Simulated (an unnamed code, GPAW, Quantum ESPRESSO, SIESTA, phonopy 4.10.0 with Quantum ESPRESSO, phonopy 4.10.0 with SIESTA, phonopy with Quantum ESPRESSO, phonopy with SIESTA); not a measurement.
## Ba (P4/mmm): bases and programs for finite displacements

How far do programs and bases agree on the phonons of Ba (P4/mmm)?

Program: Quantum ESPRESSO 7.5. Level of theory: DFT LDA, scalar-relativistic, plane waves, JTH PAW pseudopotentials (first level). Results are calculated unless marked as measured.

This is not the structure that Ba takes at ambient pressure and room temperature (bcc); it is a model or a phase of other conditions.

### Step 1. Set-up

It takes space group P4/mmm (No. 123, tetragonal). The conventional cell has a = 4.000 Å, b = 4.000 Å, c = 3.606 Å, α = 90.00°, β = 90.00°, γ = 90.00°. Nearest to Ba lie 6 Ba at 3.61 to 4.00 Å.

### Step 2. A probe with smearing

A cheap run with smearing and empty bands tells whether the crystal has a gap, which sets the smearing width and the k meshes later on.

This step: DFT LDA, scalar-relativistic, plane waves, PAW; PAW set soft_1 (unnamed code).

Input file input.yaml:

```yaml
crystal:
  lattice:
    - [3.99965, 0.0, 0.0]
    - [0.0, 3.99965, 0.0]
    - [0.0, 0.0, 3.605539]
  atoms:
    - { symbol: Ba, position: [0.5, 0.5, 0.5] }
kpoints:
  mp_grid: { grid: [4, 4, 6] }
hamiltonian:
  xc: lda
  pseudopotentials: { kind: paw, paw: { folder: soft_1 }, xc_functional: pbe }
scf:
  occupations: { method: gaussian, width: 0.1 }
output:
  forces: true
  stress: true
  eigenvalues: true
```

On the command line:

```
> dft run input.yaml --threads 4 --pin off --max-ram 9216MiB --backend cpu --events-out ev --progress --plain --runs-dir out
```

Numbers of over 12 decimals in the logs are rounded to 6 here.

Log:

```text
Engine: dft, aarch64-unknown-linux-gnu
Pseudopotentials: kind: paw
Pseudopotential: Ba, paw, valence charge 10, recommended cutoff 420 eV (normal), soft_1/Ba.paw
Functional definition: SPW92
  exchange = slater_x
  correlation = pw_c
Crystal: 1 atoms, lattice volume = 57.679 Å³
Basis set: ecut = 420 eV, 1085 PW (Γ)
Bands: 9, of which v1, the nominal top of the filled ones, is band 5 counted from 1 (4 counted from 0)
Symmetry: 16 space group operations
Space group: P4/mmm (ITA 123), of the structure as read, at distance tolerance 3.9e-5 Å
k-points: 24 of 96
Non-local potential: Ba, projectors of the file, l = 0: 3, l = 1: 2, l = 2: 2, l = 3: 2
PAW form: soft (Blöchl's): semilocal exchange-correlation on the pseudo side does not see the compensation charge
PAW frozen core: Ba, regenerated for the run's functional, and the local potential with it (the file was generated under x = pbe(κ = 0.804, μ = 0.219515), c = pbe(β = 0.066725))
[...]
E_ewald      = -526.795997
  E_core_change = 0.282520  (= ΣΔE_core)
  E_smearing   = -0.009657  (= −TS)
  E_closure    = 0.000000  (closes the sum)
  Σ components = -5779.354002   (vs F -5779.354002, Δ=0.00e0)
--- Forces (eV/Å), atoms counted from 1 ---
  atom   1  Ba     0.00000000    -0.00000000     0.00000000
  max |Σ_I F_I| component: 2.76e-30 eV/Å
--- Stress (GPa, compression-positive) ---
       -1.865345       0.000000       0.000000
        0.000000      -1.865345       0.000000
        0.000000       0.000000       1.146125
  P = ⅓ Tr σ = -0.8615 GPa (-8.615 kbar)
--- Band table (eV; the first three rows and the last of 24) ---
  k-point 0: bands = ["-22.8913", "-7.6762", "-7.6762", "-7.3020", "3.6195", "6.0911", "6.1346", "10.9164", "11.7762"]
  k-point 1: bands = ["-22.8523", "-7.7094", "-7.6362", "-7.6362", "4.0927", "6.3233", "6.8509", "10.1366", "10.1366"]
  k-point 2: bands = ["-22.7722", "-8.4268", "-7.5544", "-7.5544", "5.0759", "6.7841", "7.9949", "8.8073", "8.8073"]
  k-point 23: bands = ["-22.6337", "-8.5639", "-8.0395", "-8.0395", "5.8656", "5.8656", "6.6224", "9.6873", "11.8493"]
[key lines of the parts left out:]
SCF converged after 7 iterations
Free energy (F): -5779.354002 eV
Fermi energy:    6.097155 eV
```

The job ended after 0.46 s (4 threads of Arm Neoverse V1, shared host; peak memory 0.28 GiB).

Numbers from this step:

| Item | Value |
| --- | --- |
| pressure | -0.8615 GPa |
| volume per atom | 57.68 Å³ |
| gap on the k-mesh | 0 eV |

No gap opens on this mesh, so smearing is kept; the start stands at -0.86 GPa.

### Step 3. The level's own cell, Quantum ESPRESSO LDA

A level has its own equilibrium cell, which is sought here; levels that aren't relaxed below take the first one's cell. Plane waves with JTH PAW potentials: the basis doesn't move with the atoms and converges with the cutoff.

This step: DFT LDA, scalar-relativistic, plane waves, JTH PAW pseudopotentials (Quantum ESPRESSO 7.5).

Input file relax.py:

```python
import os
import numpy as np
from ase.io import read, write
from ase.calculators.espresso import Espresso, EspressoProfile
from ase.constraints import FixSymmetry
from ase.optimize import BFGS
from ase.filters import FrechetCellFilter

def calculator(label):
    return Espresso(profile=EspressoProfile(command='mpirun -n 4 pw.x -nk 4', pseudo_dir=os.path.abspath('pseudo')), directory=label,
                    pseudopotentials={'Ba': 'Ba.upf'}, kpts=(10, 10, 12),
                    input_data=dict(ecutwfc=54.0, ecutrho=270.0, occupations='smearing', smearing='fd', degauss=0.00735, conv_thr=1e-10,
                                    mixing_beta=0.7, electron_maxstep=200, tprnfor=True, tstress=True))

atoms = read('POSCAR')
atoms.set_constraint(FixSymmetry(atoms, symprec=1e-3))
atoms.calc = calculator('relax')
opt = BFGS(FrechetCellFilter(atoms), trajectory='relax.traj')
if not opt.run(fmax=0.002, steps=80):
    raise RuntimeError('relaxation not converged')
print('cell', atoms.cell.cellpar().round(4), 'volume per atom', round(atoms.get_volume() / len(atoms), 4))
```

Input file POSCAR:

```
Ba
 1.0000000000000000
     3.9996499999999999    0.0000000000000000    0.0000000000000000
     0.0000000000000000    3.9996499999999999    0.0000000000000000
     0.0000000000000000    0.0000000000000000    3.6055389999999998
 Ba 
   1
Direct
  0.5000000000000000  0.5000000000000000  0.5000000000000000
```

On the command line:

```
> python relax.py
```

Log:

```text
[clock times left out]
Step          Energy          fmax
BFGS:    0    -5762.826860        0.644393
BFGS:    1    -5762.842061        0.558515
BFGS:    2    -5762.879886        0.110207
BFGS:    3    -5762.880206        0.110767
BFGS:    4    -5762.880808        0.069843
BFGS:    5    -5762.880998        0.024236
BFGS:    6    -5762.881035        0.003213
BFGS:    7    -5762.881036        0.000336
cell [ 3.7379  3.7379  3.7402 90.     90.     90.    ] volume per atom 52.257
```

Relaxation path:

| step | energy less that of the first step (eV) | volume (Å³) |
| --- | --- | --- |
| 1 | 0.0000 | 57.68 |
| 2 | -0.0152 | 57.09 |
| 3 | -0.0530 | 53.70 |
| 4 | -0.0533 | 53.40 |
| 5 | -0.0539 | 52.61 |
| 6 | -0.0541 | 52.27 |
| 7 | -0.0542 | 52.23 |
| 8 | -0.0542 | 52.26 |

| conventional cell, symmetrised | before | after | change |
| --- | --- | --- | --- |
| a (Å) | 4.000 | 3.739 | -6.5 % |
| b (Å) | 4.000 | 3.739 | -6.5 % |
| c (Å) | 3.606 | 3.739 | +3.7 % |
| volume (Å³/atom) | 57.68 | 52.26 | -9.4 % |

The relaxed structure:

```
CELL_PARAMETERS angstrom
3.73787 0.00000 0.00000
0.00000 3.73787 0.00000
0.00000 0.00000 3.74021
ATOMIC_POSITIONS crystal
Ba 0.50000 0.50000 0.50000
```

Worked out from the results:

```
volume per atom : 52.26 Å³
```

The cutoff is raised for this step, since the stress converges more slowly than the forces and a low one would shrink the cell.

### Step 4. Displaced cells, Quantum ESPRESSO LDA (own cell)

Moving one atom of a 2×2×4 supercell by 0.02 Å and reading all forces gives a row of force constants; symmetry keeps the number of cells small.

Input file forces.py:

```python
import os
import numpy as np
from ase.io import read, write
from ase.calculators.espresso import Espresso, EspressoProfile
from glob import glob

def calculator(label):
    return Espresso(profile=EspressoProfile(command='mpirun -n 4 pw.x -nk 4', pseudo_dir=os.path.abspath('pseudo')), directory=label,
                    pseudopotentials={'Ba': 'Ba.upf'}, kpts=(4, 4, 3),
                    input_data=dict(ecutwfc=40.0, ecutrho=200.0, occupations='smearing', smearing='fd', degauss=0.00735, conv_thr=1e-10,
                                    mixing_beta=0.7, electron_maxstep=200, tprnfor=True, tstress=False))

forces = []
for name in sorted(glob('POSCAR-*')):
    atoms = read(name, format='vasp')
    atoms.calc = calculator(name.replace('POSCAR', 'disp'))
    forces.append(atoms.get_forces())
    print(name, 'energy', round(atoms.get_potential_energy(), 6), 'eV  largest force', round(float(abs(forces[-1]).max()), 5), 'eV/A', flush=True)
np.save('forces.npy', np.array(forces))
```

Input file POSCAR:

```
Ba
 1.0000000000000000
     3.7378716999999999    0.0000000000000000    0.0000000000000000
     0.0000000000000000    3.7378716999999999    0.0000000000000000
     0.0000000000000000    0.0000000000000000    3.7402084000000011
 Ba 
   1
Direct
  0.5000000000000000  0.5000000000000000  0.5000000000000000
```

Input file displace.py:

```python
import phonopy
from phonopy.interface.calculator import read_crystal_structure, write_supercells_with_displacements

cell, info = read_crystal_structure('POSCAR', interface_mode='vasp')
ph = phonopy.Phonopy(cell, supercell_matrix=[2, 2, 4], primitive_matrix='P')
ph.generate_displacements(distance=0.02)
write_supercells_with_displacements('vasp', ph.supercell, ph.supercells_with_displacements)
ph.save('phonopy_disp.yaml')
print(len(ph.supercells_with_displacements), 'displaced supercells of', len(ph.supercell), 'atoms')
```

On the command line:

```
> python displace.py
> python forces.py
```

Log:

```text
POSCAR-001 energy -92206.082547 eV  largest force 0.01576 eV/A
```

The largest force component is 0.016 eV/Å. The forces are taken at 40 Ry, well under the cutoff of the relaxation, so they carry a larger basis error.

### Step 5. From forces to phonons, Quantum ESPRESSO LDA (own cell)

Forces over shifts give the constants, symmetry fills in the rest, and the drift of the forces is removed so that the acoustic modes vanish at Γ. Only wavevectors that fit the supercell are exact.

Input file phonons.py:

```python
import numpy as np
import phonopy

ph = phonopy.load('phonopy_disp.yaml', produce_fc=False, is_nac=False)
f = np.load('forces.npy')
ph.forces = f - f.mean(axis=1, keepdims=True)
ph.produce_force_constants()
ph.symmetrize_force_constants()
ph.run_mesh([2, 2, 4], is_gamma_center=True)
for q, w, x in zip(ph.mesh.qpoints, ph.mesh.weights, ph.mesh.frequencies):
    print('q', np.round(q, 4), 'weight', w, 'THz', np.round(x, 3))
ph.run_mesh([15, 15, 15], is_gamma_center=True)
ph.run_thermal_properties(temperatures=[100, 300], cutoff_frequency=0.05)
for t, F, S, C in zip(*ph.thermal_properties.thermal_properties):
    print(f'T {t:.0f} K  F {F:.3f} kJ/mol  S {S:.3f} J/K/mol  Cv {C:.3f} J/K/mol')
```

On the command line:

```
> python phonons.py
```

Log:

```text
q [0. 0. 0.] weight 1 THz [0. 0. 0.]
q [-0.5  0.   0. ] weight 2 THz [-0.904 -0.897  2.241]
q [-0.5 -0.5  0. ] weight 1 THz [-1.441  2.12   2.12 ]
q [0.   0.   0.25] weight 2 THz [-0.609 -0.609  1.689]
q [-0.5   0.    0.25] weight 4 THz [-1.193  1.347  2.201]
q [-0.5  -0.5   0.25] weight 2 THz [0.598 1.67  1.67 ]
q [ 0.   0.  -0.5] weight 1 THz [-0.874 -0.874  2.223]
q [-0.5  0.  -0.5] weight 2 THz [-1.406  2.114  2.151]
q [-0.5 -0.5 -0.5] weight 1 THz [1.117 1.255 1.255]
T 100 K  F -0.856 kJ/mol  S 27.647 J/K/mol  Cv 17.485 J/K/mol
T 300 K  F -8.700 kJ/mol  S 47.367 J/K/mol  Cv 18.184 J/K/mol
```

Numbers from this step:

```yaml
share_of_modes_beyond_3i_cm_minus1_on_the_dense_interpolated_mesh: 0.2655
lowest_frequency_on_the_path: -48.08 cm⁻¹
lowest_mode_on_the_q_mesh_acoustic_ones_at_the_zone_centre_apart: -48.08 cm⁻¹
```

Frequencies (cm⁻¹) at each irreducible wavevector; negative means imaginary. Frequencies by wavevector:

| q (fractions) | star | mode 1 | mode 2 | mode 3 |
| --- | --- | --- | --- | --- |
| 0 0 0 | 1 | 0 | 0 | 0 |
| -0.5 0 0 | 2 | -30.16 | -29.93 | 74.76 |
| -0.5 -0.5 0 | 1 | -48.08 | 70.71 | 70.71 |
| 0 0 0.25 | 2 | -20.32 | -20.32 | 56.34 |
| -0.5 0 0.25 | 4 | -39.79 | 44.92 | 73.41 |
| -0.5 -0.5 0.25 | 2 | 19.94 | 55.7 | 55.7 |
| 0 0 -0.5 | 1 | -29.14 | -29.14 | 74.14 |
| -0.5 0 -0.5 | 2 | -46.91 | 70.51 | 71.75 |
| -0.5 -0.5 -0.5 | 1 | 37.27 | 41.88 | 41.88 |

Phonopy, no LO-TO term. The phonon branches at the labelled points (cm⁻¹):

| point | branch 1 | branch 2 | branch 3 |
| --- | --- | --- | --- |
| Γ | 0 | 0 | 0 |
| halfway | -21 | -21 | 53 |
| X | -30 | -30 | 75 |
| halfway | -40 | 45 | 73 |
| M | -48 | 71 | 71 |
| halfway | -32 | 49 | 49 |
| Γ | 0 | 0 | 0 |
| halfway | -20 | -20 | 56 |
| Z | -29 | -29 | 74 |
| halfway | -39 | 46 | 72 |
| R | -47 | 70 | 72 |
| halfway | -15 | 56 | 59 |
| A | 37 | 42 | 42 |
| halfway | 31 | 31 | 65 |
| Z | -29 | -29 | 74 |
| jump to X | -30 | -30 | 75 |
| halfway | -40 | 45 | 73 |
| R | -47 | 70 | 72 |
| jump to M | -48 | 71 | 71 |
| halfway | 20 | 56 | 56 |
| A | 37 | 42 | 42 |

The phonon branches as a text plot (rows in cm⁻¹):

```
     72 |     *******           *********          *********
     67 |    *     * **               *  *       **       * *
     62 |                                                    *
     57 |   *     *    *       *          *     *        *
     52 |                            *     *                  *
     47 |  *     *      *                  **  *        *      *
     42 |                     *             ****                *
     36 |                *          *       *** *              **
     31 |                                        *
     26 | *     *         *                *      *           *
     21 |                    *                         *
     16 |
     11 |*                 *
      6 |                          *
      1 |                   *
     -5 |*                 *
    -10 | *                  *                               *
    -15 |                 *   *           *        *
    -20 |  *   *         *     *
    -25 |   *                   * *                 * *
    -30 |    ***        *        ***                 **
    -35 |       *      *            *                  *    *
    -40 |        *                   *   *              *
    -46 |         *****               ***                ***
         Γ    X     M       Γ     Z    R     A      Z|X   R|M   A
```

The thermal lines of the log leave the imaginary modes out and are not taken as results.

The lowest mode on the 2×2×4 mesh, acoustic ones at Γ apart, is imaginary, 48i cm⁻¹.

### Step 6. Forces on displaced supercells, SIESTA LDA SZP

Strictly confined atomic orbitals (SZP) keep the basis small; forces then carry an error of the basis and a ripple from the real-space grid.

This step: DFT LDA, numerical atomic orbitals (SZP), PseudoDojo norm-conserving pseudopotentials converted to PSML (SIESTA 5.4.2).

Input file forces.py:

```python
import os
import numpy as np
from ase.io import read, write
from ase.units import Rydberg
from ase.calculators.siesta import Siesta
from ase.calculators.siesta.parameters import Species
from glob import glob

def calculator(label):
    return Siesta(label='siesta', directory=label, command='mpirun -n 4 siesta < PREFIX.fdf > PREFIX.out', xc='PW92', basis_set='SZP',
                  energy_shift=0.01 * Rydberg, mesh_cutoff=800 * Rydberg, spin='non-polarized', pseudo_path=os.path.abspath('pseudo'), symlink_pseudos=True,
                  species=[Species(symbol=e, basis_set='SZP', pseudopotential=e + '.psml') for e in ['Ba']],
                  fdf_arguments={'kgrid.MonkhorstPack': ['5 0 0 0.0', '0 5 0 0.0', '0 0 3 0.0'], 'SCF.DM.Tolerance': 1e-6, 'MaxSCFIterations': 200, 'SCF.MustConverge': True,
                                 'ElectronicTemperature': '0.1 eV', 'SCF.Mixer.Weight': 0.2, 'SCF.Mixer.History': 8, 'Diag.ParallelOverK': True,
                                 'Grid.CellSampling': ['0.5 0.5 0.0', '0.5 0.0 0.5', '0.0 0.5 0.5']})

forces = []
for name in sorted(glob('POSCAR-*')):
    atoms = read(name, format='vasp')
    atoms.calc = calculator(name.replace('POSCAR', 'disp'))
    forces.append(atoms.get_forces())
    print(name, 'energy', round(atoms.get_potential_energy(), 6), 'eV  largest force', round(float(abs(forces[-1]).max()), 5), 'eV/A', flush=True)
np.save('forces.npy', np.array(forces))
```

POSCAR is that of step 4.

displace.py is that of step 4.

On the command line:

```
> python displace.py
> python forces.py
```

Log:

```text
POSCAR-001 energy -12204.726598 eV  largest force 0.05852 eV/A
```

Numbers from this step:

```
net force left over, by displaced cell : 5.00e-5 eV/Å
```

The largest force component is 0.059 eV/Å.

### Step 7. Force constants by phonopy, SIESTA LDA SZP

phonons.py is that of step 5.

On the command line:

```
> python phonons.py
```

Log:

```text
q [0. 0. 0.] weight 1 THz [-0. -0. -0.]
q [-0.5  0.   0. ] weight 2 THz [-2.015 -1.967  4.643]
q [-0.5 -0.5  0. ] weight 1 THz [-2.771  4.165  4.165]
q [0.   0.   0.25] weight 2 THz [-1.525 -1.525  3.062]
q [-0.5   0.    0.25] weight 4 THz [-2.512  2.332  4.437]
q [-0.5  -0.5   0.25] weight 2 THz [0.793 3.729 3.729]
q [ 0.   0.  -0.5] weight 1 THz [-2.009 -2.009  4.631]
q [-0.5  0.  -0.5] weight 2 THz [-2.841  4.176  4.177]
q [-0.5 -0.5 -0.5] weight 1 THz [3.195 3.195 3.236]
T 100 K  F 0.630 kJ/mol  S 14.350 J/K/mol  Cv 14.537 J/K/mol
T 300 K  F -4.296 kJ/mol  S 32.139 J/K/mol  Cv 17.079 J/K/mol
```

Worked out from the results:

| Quantity | Value |
| --- | --- |
| share of modes beyond 3i cm⁻¹ on the dense interpolated mesh | 0.2987 |
| lowest frequency on the path | -94.78 cm⁻¹ |
| lowest mode on the q mesh (acoustic ones at the zone centre apart) | -94.78 cm⁻¹ |

Frequencies (cm⁻¹) at each irreducible wavevector; negative means imaginary. Frequencies by wavevector:

| q (fractions) | star | mode 1 | mode 2 | mode 3 |
| --- | --- | --- | --- | --- |
| 0 0 0 | 1 | 0 | 0 | 0 |
| -0.5 0 0 | 2 | -67.2 | -65.61 | 154.9 |
| -0.5 -0.5 0 | 1 | -92.43 | 138.9 | 138.9 |
| 0 0 0.25 | 2 | -50.86 | -50.86 | 102.1 |
| -0.5 0 0.25 | 4 | -83.8 | 77.78 | 148 |
| -0.5 -0.5 0.25 | 2 | 26.44 | 124.4 | 124.4 |
| 0 0 -0.5 | 1 | -67.01 | -67.01 | 154.5 |
| -0.5 0 -0.5 | 2 | -94.78 | 139.3 | 139.3 |
| -0.5 -0.5 -0.5 | 1 | 106.6 | 106.6 | 107.9 |

Phonopy, no LO-TO term. Phonon branches along the path, in cm⁻¹:

| point | branch 1 | branch 2 | branch 3 |
| --- | --- | --- | --- |
| Γ | 0 | 0 | 0 |
| halfway | -48 | -46 | 110 |
| X | -67 | -66 | 155 |
| halfway | -80 | 86 | 147 |
| M | -92 | 139 | 139 |
| halfway | -66 | 98 | 98 |
| Γ | 0 | 0 | 0 |
| halfway | -51 | -51 | 102 |
| Z | -67 | -67 | 154 |
| halfway | -82 | 86 | 147 |
| R | -95 | 139 | 139 |
| halfway | 34 | 124 | 125 |
| A | 107 | 107 | 108 |
| halfway | 66 | 66 | 136 |
| Z | -67 | -67 | 154 |
| jump to X | -67 | -66 | 155 |
| halfway | -84 | 78 | 148 |
| R | -95 | 139 | 139 |
| jump to M | -92 | 139 | 139 |
| halfway | 26 | 124 | 124 |
| A | 107 | 107 | 108 |

The phonon branches as a text plot (rows in cm⁻¹):

```
    150 |     ****               *****             ******
    139 |    *    ****          *     ****       **      ****
    129 |          *  *               *   *     *         *  *
    118 |   *     *                        *   *              *
    108 |              *                    ***          *     **
     98 |  *            *      *     *      *  *
     87 |        *                              *              *
     77 |                                  *            *
     66 |                *    *     *            *
     56 | *               *                                   *
     46 |                                         *
     35 |       *            *            *
     25 |*                                             *
     14 |                  *
      4 |                   *
     -6 |*
    -17 |                  * *
    -27 | *                        *
    -38 |  *              *   *                    *
    -48 |   *            *     *                             *
    -58 |   ** *                *                   * *
    -69 |     ***      **        ***                 **
    -79 |        *                  *    *             **   *
    -90 |         *****              ****                ***
         Γ    X     M       Γ     Z    R     A      Z|X   R|M   A
```

The thermal lines of the log leave the imaginary modes out and are not taken as results.

The highest mode goes from 75 cm⁻¹ in the first level to 155 cm⁻¹ in the same cell.

[end of part 1 of 2]

[Host names and launcher messages were left out of these logs when they were recorded.]

[Logs are printed without paths, hosts, clocks, repeated set-up lines and the standing remarks that a program may print on its own settings, such as how far it seeks lower states.]

[Hosts, paths, dates, database ids (printed as entryN), source tags and the programs' standing remarks are cut or masked in the printed files.]
